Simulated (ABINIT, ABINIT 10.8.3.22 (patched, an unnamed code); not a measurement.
## Converging GW for BeS (F-43m) in ABINIT

What does each rung of G0W0 on BeS (F-43m) cost, and what does it buy?

Program: ABINIT 10.8.3.22 (patched build). Level of theory: PBE and many-body steps on it, plane waves. Results are calculated unless marked as measured.

Report form: the programs' logs are mostly left out.

The database entry behind the starting cell differs from later determinations by our own check (0.1 to 0.3 % short, probably kX units), so it need not match the best structure at ambient conditions.

## 1. The starting structure

Symmetry: F-43m, No. 216, cubic system. Conventional cell: a = 4.850 Å, b = 4.850 Å, c = 4.850 Å, α = 90.00°, β = 90.00°, γ = 90.00°. Be has 4 S at 2.10 Å nearest. Nearest to S lie 4 Be at 2.10 Å. Farther neighbours and most contacts between anions are not listed.

The cell and positions come from the Crystallography Open Database and are kept as given unless a step says otherwise.

## 2. Empty states on the mesh, 4×4×4 mesh, 98 bands

This step: ABINIT 10.8.3.22 (patched build); DFT, PBE, plane waves, norm-conserving pseudopotentials.

The sums over transitions need many empty states on a uniform mesh; this step solves for them.

File run.abi:

```
acell 3*1.0 Angstrom
rprim 
  0.000000000000 2.425000000000 2.425000000000
  2.425000000000 -0.000000000000 2.425000000000
  2.425000000000 2.425000000000 -0.000000000000
ntypat 2
znucl 4 16
natom 2
typat 1 2
xred 
  0.000000000000 0.000000000000 0.000000000000
  0.250000000000 0.250000000000 0.250000000000
pp_dirpath "pseudos"
pseudos "Be.upf, S.upf"
ecut 38
ngkpt 4 4 4
nshiftk 1
shiftk 0 0 0
kptopt 1
chksymbreak 0
iscf -2
irdden 1
istwfk *1
nband 98
nbdbuf 8
tolwfr 1e-09
nstep 60
prtvol 0
indata_prefix "in"
outdata_prefix "out"
tmpdata_prefix "tmp"
```

Launch:

```console
> abinit run.abi > log
```

Run time: 55 s. Hardware: 1 MPI rank of Arm Neoverse N1, shared host; peak memory 0.08 GiB.

Numbers from this step:

- gap: 3.114 eV
- k of the valence top: 0, 0, 0
- k of the conduction bottom: 0.5, 0.5, 0
- least direct gap: 5.664 eV
- k points computed: 8
- lowest point of the top converged band, above the valence top: 105.8294 eV

On this mesh the gap is 3.114 eV.

The density comes from a self-consistent run that is not shown.

## 3. Screening, 4×4×4 mesh, 15 bands, screening to 76.2 eV

The RPA dielectric matrix is built and inverted for each q.

This step: RPA screening on PBE, plane waves, norm-conserving pseudopotentials.

Edit run.abi of step 2 so:

```diff
@@ -20,10 +20,11 @@
 chksymbreak 0
-iscf -2
-irdden 1
 istwfk *1
-nband 98
-nbdbuf 8
-tolwfr 1e-09
-nstep 60
-prtvol 0
+occopt 1
+irdwfk 1
+optdriver 3
+nband 15
+ecuteps 2.8
+inclvkb 2
+awtr 1
+symchi 1
 indata_prefix "in"
```

Launch:

```console
> abinit run.abi > log
```

The job ended after 5.1 s (1 MPI rank; peak memory 0.09 GiB).

Numbers from this step:

- ε∞ with local fields, on this mesh, along the program's q direction: 5.713
- the same without local fields: 6.622
- plasma frequency: 21.99 eV
- plane waves in the screening matrix: 51

Local fields lower ε∞ by 14 %. On a Γ-centred mesh this coarse the value itself is usually too large, while a short band sum pulls it down.

## 4. 15 bands, 76.2 eV

The self-energy is evaluated for the states that the input lists, and the levels follow from it, in one-shot runs by the linearised quasiparticle equation.

This step: G0W0 on PBE, plane waves, norm-conserving pseudopotentials.

Edit run.abi of step 3 so:

```diff
@@ -23,8 +23,17 @@
 irdwfk 1
-optdriver 3
+optdriver 4
 nband 15
+gwcalctyp 0
+ecutsigx 38
+symsigma 1
+nkptgw 2
+kptgw 
+  0.0000000000 0.0000000000 0.0000000000
+  0.5000000000 0.5000000000 0.0000000000
+bdgw 
+  3 8
+  4 7
 ecuteps 2.8
-inclvkb 2
-awtr 1
-symchi 1
+irdscr 1
+ppmodel 1
 indata_prefix "in"
```

Launch:

```console
> abinit run.abi > log
```

Run time: 3.5 s. Hardware: 1 MPI rank; peak memory 0.11 GiB.

Numbers from this step:

```yaml
g0w0_gap_on_the_points_computed: 4.384 eV
starting_gap_on_the_mesh: 3.114 eV
k_of_the_valence_top: 0, 0, 0
k_of_the_conduction_bottom: 0.5, 0.5, 0
z_at_the_valence_top: 0.806
z_at_the_conduction_bottom: 0.834
least_direct_g0w0_gap_on_the_computed_points: 7.316 eV
```

The gap on the mesh goes from 3.11 eV to 4.38 eV, a correction of +1.27 eV.

## 5. Screening, 4×4×4 mesh, 39 bands, screening to 141.5 eV

This step: RPA screening on PBE, plane waves, norm-conserving pseudopotentials.

Edit run.abi of step 4 so:

```diff
@@ -23,17 +23,8 @@
 irdwfk 1
-optdriver 4
-nband 15
-gwcalctyp 0
-ecutsigx 38
-symsigma 1
-nkptgw 2
-kptgw 
-  0.0000000000 0.0000000000 0.0000000000
-  0.5000000000 0.5000000000 0.0000000000
-bdgw 
-  3 8
-  4 7
-ecuteps 2.8
-irdscr 1
-ppmodel 1
+optdriver 3
+nband 39
+ecuteps 5.2
+inclvkb 2
+awtr 1
+symchi 1
 indata_prefix "in"
```

Launch:

```console
> abinit run.abi > log
```

Wall time 16 s (1 MPI rank); peak memory 0.15 GiB.

This step gave:

```
ε∞ with local fields, on this mesh, along the program's q direction : 5.731
the same without local fields                                       : 6.634
plasma frequency                                                    : 21.99 eV
plane waves in the screening matrix                                 : 113
```

## 6. 39 bands, 141.5 eV

This step: G0W0 on PBE, plane waves, norm-conserving pseudopotentials.

Edit run.abi of step 5 so:

```diff
@@ -23,8 +23,17 @@
 irdwfk 1
-optdriver 3
+optdriver 4
 nband 39
+gwcalctyp 0
+ecutsigx 38
+symsigma 1
+nkptgw 2
+kptgw 
+  0.0000000000 0.0000000000 0.0000000000
+  0.5000000000 0.5000000000 0.0000000000
+bdgw 
+  3 8
+  4 7
 ecuteps 5.2
-inclvkb 2
-awtr 1
-symchi 1
+irdscr 1
+ppmodel 1
 indata_prefix "in"
```

Launch:

```console
> abinit run.abi > log
```

It took 7.8 s on 1 MPI rank; peak memory 0.15 GiB.

Numbers from this step:

* G0W0 gap on the points computed: 4.42 eV
* starting gap on the mesh: 3.114 eV
* k of the valence top: 0, 0, 0
* k of the conduction bottom: 0.5, 0.5, 0
* Z at the valence top: 0.796
* Z at the conduction bottom: 0.826
* least direct G0W0 gap on the computed points: 7.240 eV

Against G0W0 in ABINIT (4×4×4 mesh, 15 bands, screening to 76.2 eV, Godby-Needs plasmon pole), the gap moves by +0.036 eV.

## 7. Screening, 4×4×4 mesh, 90 bands, screening to 217.7 eV

This step: RPA screening on PBE, plane waves, norm-conserving pseudopotentials.

Edit run.abi of step 6 so:

```diff
@@ -23,17 +23,8 @@
 irdwfk 1
-optdriver 4
-nband 39
-gwcalctyp 0
-ecutsigx 38
-symsigma 1
-nkptgw 2
-kptgw 
-  0.0000000000 0.0000000000 0.0000000000
-  0.5000000000 0.5000000000 0.0000000000
-bdgw 
-  3 8
-  4 7
-ecuteps 5.2
-irdscr 1
-ppmodel 1
+optdriver 3
+nband 90
+ecuteps 8
+inclvkb 2
+awtr 1
+symchi 1
 indata_prefix "in"
```

Launch:

```console
> abinit run.abi > log
```

Run time: 45 s. Hardware: 1 MPI rank; peak memory 0.26 GiB.

This step gave:

* ε∞ with local fields, on this mesh, along the program's q direction: 5.739
* the same without local fields: 6.637
* plasma frequency: 21.99 eV
* plane waves in the screening matrix: 181

## 8. 90 bands, 217.7 eV

This step: G0W0 on PBE, plane waves, norm-conserving pseudopotentials.

Edit run.abi of step 7 so:

```diff
@@ -23,8 +23,17 @@
 irdwfk 1
-optdriver 3
+optdriver 4
 nband 90
+gwcalctyp 0
+ecutsigx 38
+symsigma 1
+nkptgw 2
+kptgw 
+  0.0000000000 0.0000000000 0.0000000000
+  0.5000000000 0.5000000000 0.0000000000
+bdgw 
+  3 8
+  4 7
 ecuteps 8
-inclvkb 2
-awtr 1
-symchi 1
+irdscr 1
+ppmodel 1
 indata_prefix "in"
```

Launch:

```console
> abinit run.abi > log
```

Run time: 28 s. Hardware: 1 MPI rank; peak memory 0.27 GiB.

Numbers from this step:

```yaml
g0w0_gap_on_the_points_computed: 4.525 eV
starting_gap_on_the_mesh: 3.114 eV
k_of_the_valence_top: 0, 0, 0
k_of_the_conduction_bottom: 0.5, 0.5, 0
least_direct_g0w0_gap_on_the_computed_points: 7.294 eV
```

Against G0W0 in ABINIT (4×4×4 mesh, 39 bands, screening to 141.5 eV, Godby-Needs plasmon pole), the gap moves by +0.105 eV.

## 9. The runs together

Times are wall times on 1 MPI rank of Arm Neoverse N1, shared host, good to a factor of about two. A run's time includes the screening step that it read.

```tsv
run	mesh	bands	screening cutoff (eV)	DFT gap (eV)	gap on the mesh (eV)	direct (eV)	ε∞ used	time
15 bands, 76.2 eV	4×4×4	15	76.2	3.114	4.384	7.316	5.71	8.6 s
39 bands, 141.5 eV	4×4×4	39	141.5	3.114	4.420	7.240	5.73	24 s
90 bands, 217.7 eV	4×4×4	90	217.7	3.114	4.525	7.294	5.74	73 s
```

## 10. Outcome

* 15 bands, 76.2 eV: 4.384 eV
* 39 bands, 141.5 eV: 4.420 eV
* 90 bands, 217.7 eV: 4.525 eV
* known limits: not at the basis limit; coarse k mesh

From the first rung to the last the gap moves by +0.14 eV for 8.5 times the time. The steps are not yet shrinking, so no limit is drawn. In the G0W0 runs levels were corrected at 2 k points alone, so a gap called «on the mesh» is the least over those, and an edge elsewhere would be missed. The 4×4×4 mesh is coarse for this cell, which bears on the long-range parts of exchange and screening.

[Paths, hosts, dates, memory and timing lines, banners, echoed tables and standing remarks are left out of the program output.]

[Logs are printed without paths, hosts, clocks, repeated set-up lines and the standing remarks that a program may print on its own settings, such as how far it seeks lower states.]

[Runs of the session that timed out or met a known fault of the program may be left out.]

[Hosts, paths, dates, database ids (printed as entryN), source tags and the programs' standing remarks are cut or masked in the printed files.]

[G0W0 gaps are taken among the corrected bands and points alone; a level outside them can change the order at an edge.]

[Where the unnamed code stands beside ABINIT at settings called matched, ABINIT's density can come from a denser mesh and the files from another edition; pairs whose starting gaps differed by over 0.03 eV were left out, so agreement reads better than it is.]
